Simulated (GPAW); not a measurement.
# How little is enough? Convergence of the optics of ZnO (zincite)

Aim: the k-mesh of the sum at mesh points that the static response and the spectrum of ZnO (zincite) need.

Calculated with GPAW 26.7.0; DFT, PBE, plane-wave PAW (GPAW data sets), scalar-relativistic, RPA, optical limit.

### 1. Starting point

The structure is hexagonal, space group P6_3mc (No. 186). Conventional cell: a = 3.249 Å, b = 3.249 Å, c = 5.206 Å, α = 90.00°, β = 90.00°, γ = 120.00°. Nearest to Zn lie 4 O at 1.97 to 1.98 Å. Nearest to O lie 4 Zn at 1.97 to 1.98 Å. Farther neighbours and most contacts between anions are not listed.

Structure file:

```cif
data_structure
_symmetry_space_group_name_H-M 'P 1'
_symmetry_Int_Tables_number 1
_cell_length_a 3.2493
_cell_length_b 3.2493
_cell_length_c 5.2057
_cell_angle_alpha 90.000
_cell_angle_beta 90.000
_cell_angle_gamma 120.000
_cell_volume 47.60
loop_
_atom_site_label
_atom_site_type_symbol
_atom_site_fract_x
_atom_site_fract_y
_atom_site_fract_z
_atom_site_occupancy
Zn1 Zn 0.66667 0.33333 0.00000 1
Zn2 Zn 0.33333 0.66667 0.50000 1
O3 O 0.33333 0.66667 0.87901 1
O4 O 0.66667 0.33333 0.37901 1
```

### 2. Ground state

First the ground state: is it a metal or has it a gap?

Input file gs.py:

```python
from ase import Atoms
from ase.dft.bandgap import bandgap
from gpaw import GPAW, PW, FermiDirac

atoms = Atoms(['Zn', 'Zn', 'O', 'O'],
              cell=[[3.249307999988, 0.000000000000, 0.000000000000],
                    [-1.624653999994, 2.813983272710, 0.000000000000],
                    [0.000000000000, 0.000000000000, 5.205709000000]],
              scaled_positions=[[0.666666666667, 0.333333333333, 0.000000000000],
                                [0.333333333333, 0.666666666667, 0.500000000000],
                                [0.333333333333, 0.666666666667, 0.879010000000],
                                [0.666666666667, 0.333333333333, 0.379010000000]],
              pbc=[True, True, True])
atoms.calc = GPAW(mode=PW(550), xc='PBE', kpts={'size': (9, 9, 5), 'gamma': True},
                  occupations=FermiDirac(0.05), maxiter=150, txt='gs.txt')
print('energy (eV)', atoms.get_potential_energy())
print('Fermi level (eV)', atoms.calc.get_fermi_level())
print('valence electrons', atoms.calc.get_number_of_electrons())
print('gap (eV)', bandgap(atoms.calc, output=None)[0])
print('direct gap (eV)', bandgap(atoms.calc, direct=True, output=None)[0])
atoms.calc.write('gs.gpw')
```

Run with:

```sh
$ OMP_NUM_THREADS=1 python gs.py
```

Numbers of over 12 decimals in the logs are rounded to 6 here.

The log of the run:

```text
__  _  _
 | _ |_)|_||  |
 |__||  | ||/\| - 26.7.0

Versions:
  Python: 3.12.14
  ASE:    3.29.0
  Numpy:  2.5.5
  Scipy:  1.18.1
  Libxc:  7.0.0

Input parameters:
  mode=PW(ecut=550.0),
  kpts=MonkhorstPack(size=(9, 9, 5), gamma=True),
  maxiter=150,
  occupations=Occupations(name='fermi-dirac', width=0.05, fixmagmom=False),
  xc=XC(name='PBE')

Diagonalizing LCAO Hamiltonian
Converting LCAO to pw mode

        O

[...]
|         10 |        -0.364 |     2.000 |
|         11 |        -0.364 |     2.000 |
[...]
|         24 |        18.040 |     0.000 |
|         25 |        18.040 |     0.000 |

Gap: 0.784 eV
Transition (v -> c):
  (s=0, k=0, n=17, [0.00, 0.00, 0.00]) -> (s=0, k=0, n=18, [0.00, 0.00, 0.00])
No difference between direct/indirect transitions

--- standard output ---
energy (eV) -18.093479
Fermi level (eV) 4.351740
valence electrons 36.0
gap (eV) 0.783747
direct gap (eV) 0.783747
[key lines of the parts left out:]
Converged in 10 steps
Free energy:     -18.093481
dipole moment: (-0.000000, 0.000001, -8.242907)  # |e|*Ang
```

Elapsed: 42 s, on 1 thread of Arm Neoverse V1, shared host; peak memory 0.18 GiB.

There is a gap, 0.78 eV on this mesh (points off the mesh can give less), so no carriers' term is needed.

### 3. Bands for the response

At the fixed density, many empty bands are solved on the mesh of the response, since the spectrum sums over them.

Input file nscf.py:

```python
from ase.dft.bandgap import bandgap
from gpaw import GPAW, FermiDirac

calc = GPAW('gs.gpw').fixed_density(kpts={'size': (12, 12, 7), 'gamma': True}, nbands=52, convergence={'bands': 46},
                                    occupations=FermiDirac(0.001), txt='nscf.txt')
print('gap (eV)', bandgap(calc, output=None)[0])
print('direct gap (eV)', bandgap(calc, direct=True, output=None)[0])
print('top band over the Fermi level (eV)', min(calc.get_eigenvalues(kpt=k)[45] for k in range(len(calc.get_ibz_k_points()))) - calc.get_fermi_level())
calc.write('full.gpw', mode='all')
```

Run with:

```sh
$ OMP_NUM_THREADS=1 python nscf.py
```

The log of the run:

```text
Diagonalizing LCAO Hamiltonian
Converting LCAO to pw mode
convergence criteria:
- Maximum integral of absolute [eigenst]ate change: 4e-08 eV^2 / valence electron
maximum number of iterations: 150

SCF iterations
|iter     |      energy | eigst |  dens |
|iter:   1||             | +3.72 |       |
|iter:   2||             | +2.60 |       |
|iter:   3||             | +1.96 |       |
[...]
|iter:  15||             | -6.63 |       |
|iter:  16||             | -7.25 |       |
|iter:  17||             | -7.89c|       |
SCF steps: 17
  __  _  _
 | _ |_)|_||  |
 |__||  | ||/\| - 26.7.0

Versions:
  Python: 3.12.14
  ASE:    3.29.0
  Numpy:  2.5.5
  Scipy:  1.18.1
  Libxc:  7.0.0

Input parameters:
  mode=PW(ecut=550.0),
  convergence={'bands': 46},
  gpts=array([18, 18, 30]),
  kpts=MonkhorstPack(size=(12, 12, 7), gamma=True),
  maxiter=150,
  nbands=52,
  occupations=Occupations(name='fermi-dirac', width=0.001, fixmagmom=False),
  parallel={},
  xc=XC(name='PBE')

--- standard output ---
gap (eV) 0.783747
direct gap (eV) 0.783747
top band over the Fermi level (eV) 33.418949
```

Wall time 4.2 min (1 thread); peak memory 0.32 GiB.

### 4. Dielectric function, RPA

Transitions between filled and empty bands, summed over the zone, give the optical response, so mesh, band count and broadening shape it.

The induced potential is part of this response.

Input file df.py:

```python
from gpaw.response.df import DielectricFunction

df = DielectricFunction('full.gpw', frequencies={'type': 'nonlinear', 'domega0': 0.03, 'omega2': 8},
                        ecut=70,
                        eta=0.12,
                        nbands=46,
                        txt='df.txt')
for direction in ['x', 'z']:
    df.get_dielectric_function(xc='RPA', direction=direction, filename=f'df_{direction}.csv')
```

Run with:

```sh
$ OMP_NUM_THREADS=1 python df.py
```

The log of the run:

```text
Using integrator: PointIntegrator
NonLinearFrequencyDescriptor(from 0.000 to 57.067 eV, 482 points)
Nonperiodic BCs:  [False False False]
Using integrator: PointIntegrator
NonLinearFrequencyDescriptor(from 0.000 to 57.067 eV, 482 points)
Nonperiodic BCs:  [False False False]

Calculating chi0 body with:
    Ground state adapter containing:
    Number of spins: 1
    Number of kpoints: 1008
    Number of irreducible kpoints: 112
    Number of completely occupied states: 18
    Number of partially occupied states: 18

    Linear response parametrization:
    q_c: [0.0, 0.0, 0.0]
[...]
Calculating chi0 optical extensions with:
    Ground state adapter containing:
    Number of spins: 1
    Number of kpoints: 1008
    Number of irreducible kpoints: 112
    Number of completely occupied states: 18
    Number of partially occupied states: 18

    Linear response parametrization:
    Number of frequency points: 482
    Planewave cutoff: 70.0
    Number of bands: 46
    Number of planewaves: 67
    Broadening (eta): 0.12
Integrating chi0 head and wings.

Symmetries of q_c:
    Direct symmetries (Uq -> q): 6
    Indirect symmetries (TUq -> q): 6
In total 12 allowed symmetries.

112 groups of equivalent kpoints. 88.888889% reduction.

Integral kind: spectral function wings
```

The job ended after 38 s (1 thread; peak memory 0.34 GiB).

The Im ε has structure finer than the step of the table below, so its rows give means over 0.25 eV, whole bins alone (the curve runs from 0 to 14.0 eV). Peaks (eV: height): E ∥ x 1.382: 2.43, 1.804: 2.47, 2.663: 2.28, 6.021: 2.69, 7.210: 2.79, 10.306: 4.16, 11.944: 3.29; E ∥ z 1.486: 2.85, 5.918: 3.29, 6.930: 3.47, 8.087: 2.76, 10.735: 3.43, 12.181: 4.13, 13.686: 4.00.

Sum at mesh points, not converged in k; values under the direct gap are tails of Lorentzian lines. The Im ε by photon energy; means over each step:

| photon energy (eV) | E ∥ x | E ∥ z |
| --- | --- | --- |
| 0.25 | 0.0980 | 0.0736 |
| 0.50 | 0.381 | 0.245 |
| 0.75 | 1.53 | 1.15 |
| 1.00 | 0.851 | 1.04 |
| 1.25 | 1.49 | 1.01 |
| 1.50 | 1.76 | 2.34 |
| 1.75 | 2.04 | 1.78 |
| 2.00 | 1.28 | 1.38 |
| 2.25 | 1.40 | 1.60 |
| 2.50 | 2.09 | 2.33 |
| 2.75 | 1.77 | 1.87 |
| 3.00 | 0.911 | 0.968 |
| 3.25 | 1.60 | 1.62 |
| 3.50 | 1.93 | 2.33 |
| 3.75 | 1.49 | 1.48 |
| 4.00 | 1.27 | 1.40 |
| 4.25 | 1.46 | 1.36 |
| 4.50 | 1.65 | 1.96 |
| 4.75 | 1.68 | 1.70 |
| 5.00 | 1.75 | 1.90 |
| 5.25 | 1.70 | 1.58 |
| 5.50 | 1.48 | 1.28 |
| 5.75 | 2.06 | 2.19 |
| 6.00 | 2.64 | 2.92 |
| 6.25 | 2.38 | 1.99 |
| 6.50 | 2.35 | 2.54 |
| 6.75 | 2.59 | 2.98 |
| 7.00 | 2.73 | 3.21 |
| 7.25 | 2.66 | 2.77 |
| 7.50 | 2.19 | 2.56 |
| 7.75 | 2.09 | 2.01 |
| 8.00 | 2.21 | 2.43 |
| 8.25 | 1.85 | 2.32 |
| 8.50 | 1.99 | 2.26 |
| 8.75 | 2.01 | 2.28 |
| 9.00 | 2.17 | 2.38 |
| 9.25 | 2.38 | 2.64 |
| 9.50 | 2.67 | 2.29 |
| 9.75 | 3.07 | 2.09 |
| 10.00 | 3.57 | 1.94 |
| 10.25 | 4.06 | 2.34 |
| 10.50 | 3.84 | 2.86 |
| 10.75 | 3.85 | 3.31 |
| 11.00 | 3.72 | 2.87 |
| 11.25 | 3.27 | 2.95 |
| 11.50 | 2.91 | 2.91 |
| 11.75 | 3.06 | 3.19 |
| 12.00 | 3.22 | 3.64 |
| 12.25 | 3.00 | 4.02 |
| 12.50 | 2.93 | 3.93 |
| 12.75 | 3.01 | 3.65 |
| 13.00 | 2.90 | 3.74 |
| 13.25 | 2.76 | 3.37 |
| 13.50 | 2.81 | 3.46 |
| 13.75 | 3.06 | 3.80 |

### 5. K-mesh of the sum at mesh points

A plain sum over mesh points converges slowly, because sharp features of the joint density of states are sampled at few places.

Edit df.py of step 4 so:

```diff
@@ -7,3 +7,3 @@
                         txt='df.txt')
-for direction in ['x', 'z']:
+for direction in ['x']:
     df.get_dielectric_function(xc='RPA', direction=direction, filename=f'df_{direction}.csv')
```

Each run of this series follows a band step on its own mesh, and only the first axis is run.

| k-mesh of the sum at mesh points | electronic dielectric constant ε∞ along x | against the last (%) | curve against the last (%) | time | memory (GiB) |
| --- | --- | --- | --- | --- | --- |
| 6×6×3 | 9.497 | +83.25 | 36.3 | 46 s | 0.33 |
| 9×9×4 | 6.261 | +20.82 | 19.3 | 1.9 min | 0.33 |
| 9×9×5 | 5.99 | +15.58 | 17.5 | 2.2 min | 0.33 |
| 12×12×6 | 5.395 | +4.09 | 9.4 | 4.3 min | 0.34 |
| 12×12×7 | 5.346 | +3.15 | 10.7 | 4.9 min | 0.34 |
| 15×15×8 | 5.183 | +0.00 | 0.0 | 8.3 min | 0.36 |

The curve's departure is the area between Im ε of a run and of the last, over the area under the last, as far as both reach. Times are for 1 thread of Arm Neoverse V1, shared host, the bands' step included.

The Im ε has structure finer than the step of the table below, so its rows give means over 0.5 eV, whole bins alone (the curve runs from 0 to 14.0 eV). Peaks (eV: height): 6×6×3 0.78: 17.3, 2.47: 4.31, 3.68: 3.54, 11.18: 4.50; 12×12×6 0.78: 2.27, 1.45: 2.42, 1.91: 2.61, 3.59: 2.15, 6.99: 3.09, 10.59: 4.16, 11.94: 3.40; 15×15×8 1.25: 2.00, 1.56: 2.23, 2.24: 2.04, 6.76: 2.83, 10.59: 4.07, 11.94: 3.38, 12.59: 3.23.

The runs together. The Im ε by photon energy; means over each step:

| photon energy (eV) | 6×6×3 | 12×12×6 | 15×15×8 |
| --- | --- | --- | --- |
| 0.5 | 4.40 | 0.613 | 0.349 |
| 1.0 | 6.74 | 1.15 | 1.15 |
| 1.5 | 0.607 | 1.69 | 1.75 |
| 2.0 | 0.584 | 1.83 | 1.66 |
| 2.5 | 3.18 | 1.55 | 1.51 |
| 3.0 | 0.834 | 1.50 | 1.60 |
| 3.5 | 1.79 | 1.68 | 1.56 |
| 4.0 | 1.69 | 1.31 | 1.51 |
| 4.5 | 1.13 | 1.71 | 1.50 |
| 5.0 | 1.87 | 1.57 | 1.69 |
| 5.5 | 2.36 | 1.79 | 1.89 |
| 6.0 | 2.22 | 2.35 | 2.10 |
| 6.5 | 2.32 | 2.49 | 2.69 |
| 7.0 | 2.08 | 2.72 | 2.53 |
| 7.5 | 2.72 | 2.27 | 2.35 |
| 8.0 | 2.32 | 2.01 | 2.10 |
| 8.5 | 1.61 | 2.02 | 1.92 |
| 9.0 | 2.22 | 2.11 | 2.18 |
| 9.5 | 2.89 | 2.71 | 2.69 |
| 10.0 | 3.63 | 3.57 | 3.59 |
| 10.5 | 3.52 | 3.99 | 3.96 |
| 11.0 | 3.78 | 3.58 | 3.61 |
| 11.5 | 3.16 | 2.99 | 3.00 |
| 12.0 | 3.23 | 3.22 | 3.15 |
| 12.5 | 2.86 | 2.93 | 3.00 |
| 13.0 | 2.71 | 2.87 | 2.84 |
| 13.5 | 3.04 | 2.88 | 2.86 |

The last two runs still differ by 3.1 %, so the k-mesh of the sum at mesh points isn't converged to 1 % within this series. The curve still moves by 11 % between the last two runs.

### 6. What came out

| Property | Result |
| --- | --- |
| k-mesh of the sum at mesh points | not converged (5.183, 8.3 min) |

In words:  Not converged here: k-mesh of the sum at mesh points. The cheapest run is off by 83.2 %. The other settings weren't varied here. Convergence concerns the numerics only. Excitons and phonon-assisted transitions are missing; PBE gaps are as a rule too small, which pulls the onset down and ε∞ up. In this version of GPAW the matrix elements of the optical limit are incomplete, which can lower ε − 1 by up to a tenth where first-row anions or d states rule, and shift it by more in d metals. In the base run the sum runs over mesh points 0.19 Å⁻¹ apart with no interpolation, so peaks are partly noise of the mesh; over so small a direct gap single mesh points weigh heavily, so ε∞, n and their changes from run to run can be far off.

[Machine, clock and banner lines and Python warnings are left out of the logs.]

[Logs are printed without paths, hosts, clocks, repeated set-up lines and the standing remarks that a program may print on its own settings, such as how far it seeks lower states.]

[Hosts, paths, dates, database ids (printed as entryN), source tags and the programs' standing remarks are cut or masked in the printed files.]
